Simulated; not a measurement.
Records of electronic-structure calculations.

**ScS (Fm-3m): from the cell to its phonons**

It takes space group Fm-3m (No. 225, cubic). The conventional cell has a = 5.146 Å, b = 5.146 Å, c = 5.146 Å, α = 90.00°, β = 90.00°, γ = 90.00°. Sc has 6 S at 2.57 Å nearest. Nearest to S lie 6 Sc at 2.57 Å. Farther neighbours and most contacts between anions are not listed.

| Quantity | Value |
| --- | --- |
| method | DFT PBEsol, scalar-relativistic, plane waves, PAW |
| program | unnamed code |
| settings of one run | cutoff 420 eV, 12×12×12 k-mesh, 4×4×4 q-mesh, Methfessel-Paxton occupations, smearing width 0.15 eV |
| cost | 4 runs, 2.2 min in all on 4 threads of Intel Xeon Platinum 8375C at 2.90GHz (Ice Lake), shared host (the runs of this entry) |
| notes | The database entry behind the starting cell differs from later determinations by our own check (about 0.5 % short, Sc-poor sample). With no gap, or one that is small against the smearing, the frequencies hang on the k mesh and the smearing, most of all near Kohn anomalies. The phonon runs are without spin polarisation, although the cell has an odd electron count. These are harmonic frequencies at zero temperature: anharmonic shifts, linewidths and thermal expansion are left out. |
| space group after relaxation (within 0.01 Å) | Fm-3m |
| volume per atom | 17.0 Å³ |
| electronic character | no gap on this mesh |
| highest optical mode at the zone centre (no LO-TO term) | 326 cm⁻¹ |
| lowest optical zone-centre mode | 326 cm⁻¹ |
| lowest mode on the q mesh (acoustic modes at Γ apart) | 92.6 cm⁻¹ |
| highest frequency on the path or at a solved wavevector | 338 cm⁻¹ |
| zero-point energy per atom | 42.7 meV |
| heat capacity at 300 K | 22.3 J/(mol atoms K) |
| vibrational entropy at 300 K | 26.1 J/(mol atoms K) |
| Debye temperature (second moment) | 458 K |
| imaginary modes on the 4×4×4 q mesh | none |

The structure is a minimum as far as tested: no mode is imaginary at the 8 irreducible wavevectors of the 4×4×4 mesh, and the softest away from the acoustic zeros lies at 93 cm⁻¹. The optical modes at Γ form one degenerate level at 326 cm⁻¹.

[Hosts, paths, dates, database ids (printed as entryN), source tags and the programs' standing remarks are cut or masked in the printed files.]
